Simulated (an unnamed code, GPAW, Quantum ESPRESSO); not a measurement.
# AgI: valence-band photoemission, part 6 of 8

Wanted: projected DOS of AgI, weighted into photoemission and X-ray emission spectra, at several levels of theory.

unnamed code, Quantum ESPRESSO 7.5 and GPAW 26.7.0; DFT, PBE, plane-wave PAW, default files, scalar-relativistic (the session's first sound run).

So far, pressure (GPa): step 2 (self-consistent run, DOS and bands, PBE) 1.83; step 3 (with spin–orbit coupling, PBE spin-orbit) 1.84; step 4 (another volume, PBE) 0.573; step 5 (Quantum ESPRESSO: self-consistent run) 1.37.

The database entry behind the starting cell is an old determination (1935), so it need not match the best structure at ambient conditions.

## (7) Projected DOS and spectra

Level of this step: DFT, PBE, plane waves, ultrasoft GBRV pseudopotentials, scalar-relativistic (Quantum ESPRESSO).

projwfc.x splits the states by atom and shell, which the spectra need, since each shell has its own cross section.

Contents of projwfc.in:

```
&projwfc
  prefix = 'pes'
  outdir = './tmp'
  filpdos = 'pes'
  ngauss = 0
  degauss = 0.00735
  DeltaE = 0.05
  Emin = -22.05
  Emax = 17.95
/
```

Started as:

```console
OMP_NUM_THREADS=1 mpirun -n 4 projwfc.x -nk 4 -in projwfc.in > projwfc.out
```

Log:

```text
[banner, memory and clock lines left out]
Program PROJWFC v.7.5 starts

          URL

     ./tmp/pes.save/

     IMPORTANT: XC functional enforced from input :
     Exchange-correlation= PBE
                           (   1   4   3   4   0   0   0)
     Any further DFT definition will be discarded
     Please, verify this is what you really want

     G-vector sticks info

     Check: negative core charge=   -0.000003

     Gaussian broadening (read from input): ngauss,degauss=   0    0.007350

     Calling projwave ....

  Problem Sizes
  natomwfc =           34
  nbnd     =           38
  nkstot   =           76
  npwx     =         3976
  nkb      =           72

     Atomic states used for projection
     (read from pseudopotential files):

     state #   1: atom   1 (I  ), wfc  1 (l=0 m= 1)
     state #   2: atom   1 (I  ), wfc  2 (l=1 m= 1)
     state #   3: atom   1 (I  ), wfc  2 (l=1 m= 2)
     state #   4: atom   1 (I  ), wfc  2 (l=1 m= 3)
     state #   5: atom   2 (I  ), wfc  1 (l=0 m= 1)
     state #   6: atom   2 (I  ), wfc  2 (l=1 m= 1)
     state #   7: atom   2 (I  ), wfc  2 (l=1 m= 2)
     state #   8: atom   2 (I  ), wfc  2 (l=1 m= 3)
     state #   9: atom   3 (Ag ), wfc  1 (l=0 m= 1)
     state #  10: atom   3 (Ag ), wfc  2 (l=1 m= 1)
     state #  11: atom   3 (Ag ), wfc  2 (l=1 m= 2)
     state #  12: atom   3 (Ag ), wfc  2 (l=1 m= 3)
     state #  13: atom   3 (Ag ), wfc  3 (l=2 m= 1)
     state #  14: atom   3 (Ag ), wfc  3 (l=2 m= 2)
     state #  15: atom   3 (Ag ), wfc  3 (l=2 m= 3)
     state #  16: atom   3 (Ag ), wfc  3 (l=2 m= 4)
     state #  17: atom   3 (Ag ), wfc  3 (l=2 m= 5)
     state #  18: atom   3 (Ag ), wfc  4 (l=0 m= 1)
     state #  19: atom   3 (Ag ), wfc  5 (l=1 m= 1)
     state #  20: atom   3 (Ag ), wfc  5 (l=1 m= 2)
     state #  21: atom   3 (Ag ), wfc  5 (l=1 m= 3)
     state #  22: atom   4 (Ag ), wfc  1 (l=0 m= 1)
     state #  23: atom   4 (Ag ), wfc  2 (l=1 m= 1)
     state #  24: atom   4 (Ag ), wfc  2 (l=1 m= 2)
     state #  25: atom   4 (Ag ), wfc  2 (l=1 m= 3)
     state #  26: atom   4 (Ag ), wfc  3 (l=2 m= 1)
     state #  27: atom   4 (Ag ), wfc  3 (l=2 m= 2)
     state #  28: atom   4 (Ag ), wfc  3 (l=2 m= 3)
     state #  29: atom   4 (Ag ), wfc  3 (l=2 m= 4)
     state #  30: atom   4 (Ag ), wfc  3 (l=2 m= 5)
     state #  31: atom   4 (Ag ), wfc  4 (l=0 m= 1)
     state #  32: atom   4 (Ag ), wfc  5 (l=1 m= 1)
     state #  33: atom   4 (Ag ), wfc  5 (l=1 m= 2)
     state #  34: atom   4 (Ag ), wfc  5 (l=1 m= 3)

 k =   0.0000000000  0.0000000000  0.0000000000
==== e(   1) =   -85.01274 eV ====
     psi = 0.500*[#   9]+0.500*[#  22]
    |psi|^2 = 1.000
==== e(   2) =   -85.01272 eV ====
     psi = 0.498*[#   9]+0.498*[#  22]+0.002*[#   2]+0.002*[#   6]
    |psi|^2 = 1.000
==== e(   3) =   -48.52441 eV ====
     psi = 0.499*[#  10]+0.499*[#  23]
    |psi|^2 = 1.000
==== e(   4) =   -48.52390 eV ====
     psi = 0.499*[#  10]+0.499*[#  23]
    |psi|^2 = 1.000
==== e(   5) =   -48.51739 eV ====
     psi = 0.250*[#  11]+0.250*[#  12]+0.250*[#  24]+0.250*[#  25]
    |psi|^2 = 1.000
==== e(   6) =   -48.51739 eV ====
     psi = 0.250*[#  11]+0.250*[#  12]+0.250*[#  24]+0.250*[#  25]
    |psi|^2 = 1.000
==== e(   7) =   -48.51720 eV ====
     psi = 0.249*[#  11]+0.249*[#  12]+0.249*[#  24]+0.249*[#  25]
    |psi|^2 = 1.000
==== e(   8) =   -48.51720 eV ====
     psi = 0.249*[#  11]+0.249*[#  12]+0.249*[#  24]+0.249*[#  25]
    |psi|^2 = 1.000
==== e(   9) =    -7.22268 eV ====
     psi = 0.397*[#   1]+0.397*[#   5]+0.102*[#  18]+0.102*[#  31]
    |psi|^2 = 0.999
==== e(  10) =    -6.92822 eV ====
     psi = 0.397*[#   1]+0.397*[#   5]+0.068*[#  19]+0.068*[#  32]+0.022*[#  18]
          +0.022*[#  31]+0.011*[#  13]+0.011*[#  26]+0.001*[#   2]+0.001*[#   6]

    |psi|^2 = 0.999
==== e(  11) =     1.33849 eV ====
     psi = 0.341*[#  13]+0.341*[#  26]+0.156*[#   2]+0.156*[#   6]+0.003*[#  19]
          +0.003*[#  32]
    |psi|^2 = 0.999
==== e(  12) =     1.40671 eV ====
     psi = 0.323*[#   2]+0.323*[#   6]+0.105*[#  18]+0.105*[#  31]+0.069*[#  19]
          +0.069*[#  32]
    |psi|^2 = 0.996
==== e(  13) =     1.41458 eV ====
     psi = 0.113*[#  16]+0.113*[#  17]+0.113*[#  29]+0.113*[#  30]+0.077*[#   3]
          +0.077*[#   4]+0.077*[#   7]+0.077*[#   8]+0.059*[#  14]+0.059*[#  15]
          +0.059*[#  27]+0.059*[#  28]
    |psi|^2 = 0.999
==== e(  14) =     1.41458 eV ====
     psi = 0.113*[#  16]+0.113*[#  17]+0.113*[#  29]+0.113*[#  30]+0.077*[#   3]
          +0.077*[#   4]+0.077*[#   7]+0.077*[#   8]+0.059*[#  14]+0.059*[#  15]
          +0.059*[#  27]+0.059*[#  28]
    |psi|^2 = 0.999
==== e(  15) =     1.57749 eV ====
     psi = 0.160*[#  16]+0.160*[#  17]+0.160*[#  29]+0.160*[#  30]+0.074*[#   3]
          +0.074*[#   4]+0.074*[#   7]+0.074*[#   8]+0.011*[#  14]+0.011*[#  15]
          +0.011*[#  27]+0.011*[#  28]+0.004*[#  20]+0.004*[#  21]+0.004*[#  33]
          +0.004*[#  34]
    |psi|^2 = 0.999
==== e(  16) =     1.57749 eV ====
     psi = 0.160*[#  16]+0.160*[#  17]+0.160*[#  29]+0.160*[#  30]+0.074*[#   3]
          +0.074*[#   4]+0.074*[#   7]+0.074*[#   8]+0.011*[#  14]+0.011*[#  15]
          +0.011*[#  27]+0.011*[#  28]+0.004*[#  20]+0.004*[#  21]+0.004*[#  33]
          +0.004*[#  34]
    |psi|^2 = 0.999
[...]
psi = 0.162*[#  14]+0.162*[#  15]+0.162*[#  27]+0.162*[#  28]+0.086*[#  16]
          +0.086*[#  17]+0.086*[#  29]+0.086*[#  30]
[...]
psi = 0.162*[#  14]+0.162*[#  15]+0.162*[#  27]+0.162*[#  28]+0.086*[#  16]
          +0.086*[#  17]+0.086*[#  29]+0.086*[#  30]
[...]
psi = 0.235*[#  14]+0.235*[#  15]+0.235*[#  27]+0.235*[#  28]+0.014*[#  16]
          +0.014*[#  17]+0.014*[#  29]+0.014*[#  30]
[...]
psi = 0.235*[#  14]+0.235*[#  15]+0.235*[#  27]+0.235*[#  28]+0.014*[#  16]
          +0.014*[#  17]+0.014*[#  29]+0.014*[#  30]
[...]
psi = 0.483*[#  13]+0.483*[#  26]+0.010*[#  19]+0.010*[#  32]+0.004*[#   1]
          +0.004*[#   5]+0.002*[#  18]+0.002*[#  31]
[...]
psi = 0.154*[#   3]+0.154*[#   4]+0.154*[#   7]+0.154*[#   8]+0.074*[#  16]
          +0.074*[#  17]+0.074*[#  29]+0.074*[#  30]+0.018*[#  20]+0.018*[#  21]
          +0.018*[#  33]+0.018*[#  34]+0.003*[#  14]+0.003*[#  15]+0.003*[#  27]
          +0.003*[#  28]
[...]
psi = 0.154*[#   3]+0.154*[#   4]+0.154*[#   7]+0.154*[#   8]+0.074*[#  16]
          +0.074*[#  17]+0.074*[#  29]+0.074*[#  30]+0.018*[#  20]+0.018*[#  21]
          +0.018*[#  33]+0.018*[#  34]+0.003*[#  14]+0.003*[#  15]+0.003*[#  27]
          +0.003*[#  28]
[...]
+0.063*[#  27]+0.063*[#  28]
[...]
+0.002*[#  33]+0.002*[#  34]
[...]
+0.001*[#   2]+0.001*[#   6]
[...]
+0.002*[#  18]+0.002*[#  31]+0.002*[#   2]+0.002*[#   6]
[...]
+0.003*[#   1]+0.003*[#   5]+0.002*[#   2]+0.002*[#   6]
[...]
+0.001*[#  28]+0.001*[#  32]
[...]
+0.002*[#   7]+0.002*[#   8]+0.001*[#  18]+0.001*[#  31]
[...]
+0.004*[#   1]+0.004*[#   5]+0.004*[#  19]+0.004*[#  32]
[...]
+0.003*[#  33]+0.003*[#  34]+0.002*[#  13]+0.002*[#  26]
[...]
k =   0.0000000000  0.0962250449  0.1017287234
[...]
psi = 0.498*[#   9]+0.498*[#  22]
[...]
psi = 0.499*[#  10]+0.499*[#  23]
[...]
+0.003*[#  33]+0.003*[#  34]+0.001*[#   2]+0.001*[#   6]
[...]
+0.001*[#  20]+0.001*[#  21]+0.001*[#  33]+0.001*[#  34]
[...]
+0.003*[#  33]+0.003*[#  34]+0.001*[#  19]+0.001*[#  32]
[...]
+0.001*[#   2]+0.001*[#   6]+0.001*[#  18]+0.001*[#  31]
[...]
+0.006*[#  14]+0.006*[#  15]+0.006*[#  27]+0.006*[#  28]
[...]
+0.003*[#   1]+0.003*[#   5]+0.002*[#   2]+0.002*[#   6]
[...]
+0.002*[#  33]+0.002*[#  34]
[...]
+0.001*[#  29]+0.001*[#  30]
[...]
+0.001*[#   3]+0.001*[#   4]+0.001*[#   7]+0.001*[#   8]
[...]
k =   0.0000000000  0.0962250449  0.2034574468
[...]
+0.002*[#  13]+0.002*[#  26]
[...]
+0.003*[#  33]+0.003*[#  34]
[...]
+0.002*[#  33]+0.002*[#  34]+0.001*[#  19]+0.001*[#  32]
[...]
k =   0.0000000000  0.0962250449 -0.3051861702
[...]
k =   0.0000000000  0.1924500897  0.0000000000
[...]
+0.005*[#  14]+0.005*[#  15]+0.005*[#  27]+0.005*[#  28]
[...]
+0.002*[#  20]+0.002*[#  21]+0.002*[#  33]+0.002*[#  34]
[...]
k =   0.0000000000  0.1924500897  0.1017287234
[...]
+0.005*[#   8]+0.002*[#  13]+0.002*[#  26]
[...]
+0.022*[#   4]+0.022*[#   7]+0.022*[#   8]
[...]
k =   0.0000000000  0.1924500897  0.2034574468
[...]
+0.002*[#  13]+0.002*[#  26]
[...]
+0.007*[#  13]+0.007*[#  26]
[...]
+0.092*[#  17]+0.092*[#  29]+0.092*[#  30]
[...]
+0.001*[#  18]+0.001*[#  31]
[...]
+0.053*[#  17]+0.053*[#  29]+0.053*[#  30]
[...]
+0.004*[#   7]+0.004*[#   8]
[...]
psi = 0.103*[#   3]+0.103*[#   4]+0.103*[#   7]+0.1
[... cut ...]
   5]+0.045*[#  20]
[...]
+0.001*[#  13]+0.001*[#  26]
[...]
k =   0.2500000000  0.5292377468  0.0000000000
[...]
psi = 0.497*[#   9]+0.497*[#  22]
[...]
psi = 0.497*[#   9]+0.497*[#  22]
[...]
psi = 0.499*[#  10]+0.499*[#  23]
[...]
psi = 0.499*[#  10]+0.499*[#  23]
[...]
psi = 0.250*[#  11]+0.250*[#  12]+0.250*[#  24]+0.250*[#  25]
[...]
psi = 0.250*[#  11]+0.250*[#  12]+0.250*[#  24]+0.250*[#  25]
[...]
psi = 0.250*[#  11]+0.250*[#  12]+0.250*[#  24]+0.250*[#  25]
[...]
psi = 0.249*[#  11]+0.249*[#  12]+0.249*[#  24]+0.249*[#  25]
[...]
+0.003*[#  13]+0.003*[#  26]
[...]
+0.002*[#  34]
[...]
+0.005*[#   8]+0.001*[#   2]+0.001*[#   6]
[...]
+0.001*[#  33]+0.001*[#  34]
[...]
+0.002*[#  32]
[...]
+0.001*[#  32]
[...]
+0.003*[#  32]
[...]
+0.016*[#  33]+0.016*[#  34]+0.003*[#  18]+0.003*[#  31]
[...]
+0.001*[#  31]
[...]
+0.006*[#  19]+0.006*[#  32]+0.002*[#  18]+0.002*[#  31]
[...]
+0.009*[#  32]
[...]
+0.001*[#   5]+0.001*[#   9]+0.001*[#  22]
[...]
+0.008*[#  31]+0.004*[#  13]+0.004*[#  26]
[...]
+0.003*[#  31]+0.002*[#   1]+0.002*[#   5]
[...]
+0.002*[#   6]
[...]
+0.002*[#   6]
[...]
+0.010*[#   7]+0.010*[#   8]+0.005*[#  18]+0.005*[#  31]
[...]
+0.002*[#   2]+0.002*[#   6]
[...]
psi = 0.018*[#  19]+0.018*[#  32]+0.013*[#  20]+0.013*[#  21]+0.013*[#  33]
[...]
+0.005*[#   2]+0.005*[#   6]+0.003*[#  18]+0.003*[#  31]
[...]
k =   0.2500000000  0.5292377468  0.1017287234
[...]
psi = 0.497*[#   9]+0.497*[#  22]
[...]
psi = 0.497*[#   9]+0.497*[#  22]
[...]
psi = 0.499*[#  10]+0.499*[#  23]
[...]
psi = 0.499*[#  10]+0.499*[#  23]
[...]
psi = 0.250*[#  11]+0.250*[#  12]+0.250*[#  24]+0.250*[#  25]
[...]
psi = 0.250*[#  11]+0.250*[#  12]+0.250*[#  24]+0.250*[#  25]
[...]
psi = 0.250*[#  11]+0.250*[#  12]+0.250*[#  24]+0.250*[#  25]
    |psi|^2 = 1.000
==== e(   8) =   -48.51716 eV ====
     psi = 0.249*[#  11]+0.249*[#  12]+0.249*[#  24]+0.249*[#  25]
    |psi|^2 = 1.000
==== e(   9) =    -6.88948 eV ====
     psi = 0.391*[#   1]+0.391*[#   5]+0.036*[#  20]+0.036*[#  21]+0.036*[#  33]
[...]
|psi|^2 = 0.999
==== e(  10) =    -6.84455 eV ====
     psi = 0.392*[#   1]+0.392*[#   5]+0.034*[#  20]+0.034*[#  21]+0.034*[#  33]
[...]
|psi|^2 = 1.000
==== e(  11) =     1.38235 eV ====
     psi = 0.104*[#  14]+0.104*[#  15]+0.104*[#  27]+0.104*[#  28]+0.086*[#   3]
[...]
+0.007*[#  33]+0.007*[#  34]+0.005*[#  19]+0.005*[#  32]
    |psi|^2 = 0.999
==== e(  12) =     1.47787 eV ====
     psi = 0.104*[#   2]+0.104*[#   6]+0.082*[#  13]+0.082*[#  26]+0.059*[#   3]
[...]
+0.029*[#  17]+0.029*[#  29]+0.029*[#  30]+0.008*[#  20]+0.008*[#  21]
          +0.008*[#  33]+0.008*[#  34]+0.006*[#  19]+0.006*[#  32]
    |psi|^2 = 0.998
==== e(  13) =     1.54198 eV ====
     psi = 0.131*[#   2]+0.131*[#   6]+0.062*[#  13]+0.062*[#  26]+0.049*[#   3]
          +0.049*[#   4]+0.049*[#   7]+0.049*[#   8]+0.047*[#  18]+0.047*[#  31]
          +0.038*[#  16]+0.038*[#  17]+0.038*[#  29]+0.038*[#  30]+0.031*[#  14]
          +0.031*[#  15]+0.031*[#  27]+0.031*[#  28]+0.009*[#  19]+0.009*[#  32]
          +0.007*[#  20]+0.007*[#  21]+0.007*[#  33]+0.007*[#  34]
    |psi|^2 = 0.998
==== e(  14) =     1.68723 eV ====
     psi = 0.115*[#  13]+0.115*[#  26]+0.078*[#   3]+0.078*[#   4]+0.078*[#   7]
          +0.078*[#   8]+0.050*[#   2]+0.050*[#   6]+0.034*[#  14]+0.034*[#  15]
          +0.034*[#  27]+0.034*[#  28]+0.024*[#  16]+0.024*[#  17]+0.024*[#  29]
          +0.024*[#  30]+0.024*[#  18]+0.024*[#  31]+0.014*[#  20]+0.014*[#  21]
          +0.014*[#  33]+0.014*[#  34]+0.008*[#  19]+0.008*[#  32]
    |psi|^2 = 0.998
==== e(  15) =     1.77694 eV ====
     psi = 0.105*[#  13]+0.105*[#  26]+0.088*[#   3]+0.088*[#   4]+0.088*[#   7]
          +0.088*[#   8]+0.048*[#  18]+0.048*[#  31]+0.041*[#   2]+0.041*[#   6]
          +0.032*[#  14]+0.032*[#  1
```

Numbers from this step:

```yaml
gap_from_the_dos_mesh: 1.375 eV
share_of_occupied_states_in_no_projected_shell: 0.0024 of the occupied states in the window
```

The DOS has structure finer than the step of the table below, so its rows give means over 1 eV, whole bins alone (the curve runs from -14.5 to 9.30 eV). Peaks (eV: height): total -12.5: 14.7, -4.0: 22.6, -3.0: 29.9, -1.1: 6.87; Ag 4d -4.0: 13.2, -3.0: 29.1; I 5p -4.0: 8.07, -1.0: 3.72; I 5s -12.5: 11.5; Ag 5p -12.5: 2.37, 5.0: 3.52, 6.2: 3.52, 7.1: 2.11.

The DOS by E, zero at the valence-band maximum; means over each step; values in states/eV/cell:

```
E (eV)    total    Ag 4d     I 5p     I 5s    Ag 5p    Ag 5s
   -13     1.95   0.0335  0.00153     1.53    0.275    0.115
   -12     2.05   0.0490  0.00148     1.61    0.342   0.0437
   -11        0        0        0        0        0        0
   -10        0        0        0        0        0        0
    -9        0        0        0        0        0        0
    -8        0        0        0        0        0        0
    -7        0        0        0        0        0        0
    -6        0        0        0        0        0        0
    -5   0.0489   0.0171   0.0239   8.4e-5  0.00169  0.00605
    -4     11.9     6.23     4.64  0.00579    0.424    0.619
    -3     10.0     9.50    0.252   0.0306   0.0835    0.139
    -2     3.95     1.96     1.34   0.0474    0.411    0.180
    -1     5.22     1.79     2.82   0.0240    0.508   0.0714
     0    0.793    0.252    0.499  0.00137   0.0356  0.00357
     1  0.00237        0   2.1e-5   4.7e-4   1.0e-5  0.00185
     2    0.139  0.00170   0.0196   0.0225   0.0140   0.0804
     3     1.52   0.0103    0.187    0.192    0.360    0.710
     4     2.32   0.0192    0.370    0.162    0.490     1.12
     5     3.11   0.0352    0.426    0.114     1.71    0.435
     6     3.48   0.0212    0.337   0.0936     2.22    0.147
     7     3.40   0.0197    0.407   0.0495     1.76    0.107
     8     2.38  0.00887    0.197   0.0366    0.986   0.0534
```

This run's widths, added to any smearing of the DOS itself: Gaussian 0.35 eV, Lorentzian 0.05 eV plus 0.03 an eV of depth. The intensity by binding energy, zero at the valence-band maximum; values in % of the maximum within 13 eV:

```
binding energy (eV)  21.2 eV   60 eV  100 eV  1486.7 eV  8047.8 eV
                 -1    0.319   0.225   0.309      0.269      0.401
                  0     3.58    1.74    3.19       2.52       5.13
                  1     30.5    15.4    27.5       21.9       43.3
                  2     20.1    14.3    19.4       17.0       24.6
                  3     99.1    99.1    99.2       99.1       78.6
                  4     83.4    58.2    78.8       69.1       99.3
                  5     2.97    2.05    2.85       2.47       3.71
                  6    0.695   0.517   0.696      0.610      0.898
                  7    0.327   0.251   0.357      0.304      0.508
                  8    0.193   0.152   0.249      0.200      0.425
                  9    0.128   0.106   0.229      0.165      0.489
                 10   0.0912  0.0857   0.297      0.185      0.785
                 11   0.0684  0.0964   0.656      0.357       2.00
                 12        -   0.478    5.88       2.99       19.1
                 13        -   0.455    6.11       3.08       19.9
                 14        -  0.0702   0.634      0.332       2.00
```

Maxima picked by a test of local sharpness, so broad peaks and shoulders can be missing; peaks within 0.45 eV of a curve's cut are left out. Valence peaks, by row:

```
photon energy (eV)  binding energy (eV)  height (% of the maximum within 13 eV)  main shell  its share (%)
              21.2                4.022                                   83.63       Ag 4d          66.17
              21.2                3.022                                     100       Ag 4d          98.01
              21.2                1.022                                   30.63        I 5p             53
                60                3.972                                   58.45       Ag 4d             97
                60                3.022                                     100       Ag 4d          99.86
                60                1.072                                   15.65       Ag 4d          93.51
               100                12.52                                   20.08        I 5s          93.99
               100                4.022                                   79.06       Ag 4d          69.96
               100                3.022                                     100       Ag 4d          97.96
               100                1.022                                   27.66       Ag 4d          51.51
              1487                12.52                                   10.13        I 5s          90.76
              1487                4.022                                   69.27       Ag 4d           80.6
              1487                3.022                                     100       Ag 4d          98.88
              1487                1.072                                   22.08       Ag 4d          65.65
              8048                12.52                                   65.52        I 5s          97.03
              8048                4.022                                     100        I 5p          54.28
              8048                3.022                                   79.12       Ag 4d           93.4
              8048                1.022                                   43.54        I 5p          71.87
```

Spectra as before, but with a recipe of its own (widths, and in some runs the light), which changes peak heights and what is resolved: Gaussian 0.35 eV, Lorentzian 0.05 eV plus 0.03 times the binding energy, unpolarised light, analyser at 45°, Fermi edge at 300 K; some photon energies differ too.

[end of part 6 of 8]

[Logs are printed without paths, hosts, clocks, repeated set-up lines and the standing remarks that a program may print on its own settings, such as how far it seeks lower states.]

[Hosts, paths, dates, database ids (printed as entryN), source tags and the programs' standing remarks are cut or masked in the printed files.]

[Maps of the electrostatic potential energy from the unnamed code leave out the sawtooth potential of an applied field or a dipole correction, so their vacuum need not be flat; work functions include it.]

[Peak lists hold at most the 14 tallest peaks of each spectrum; further lines can be left out.]
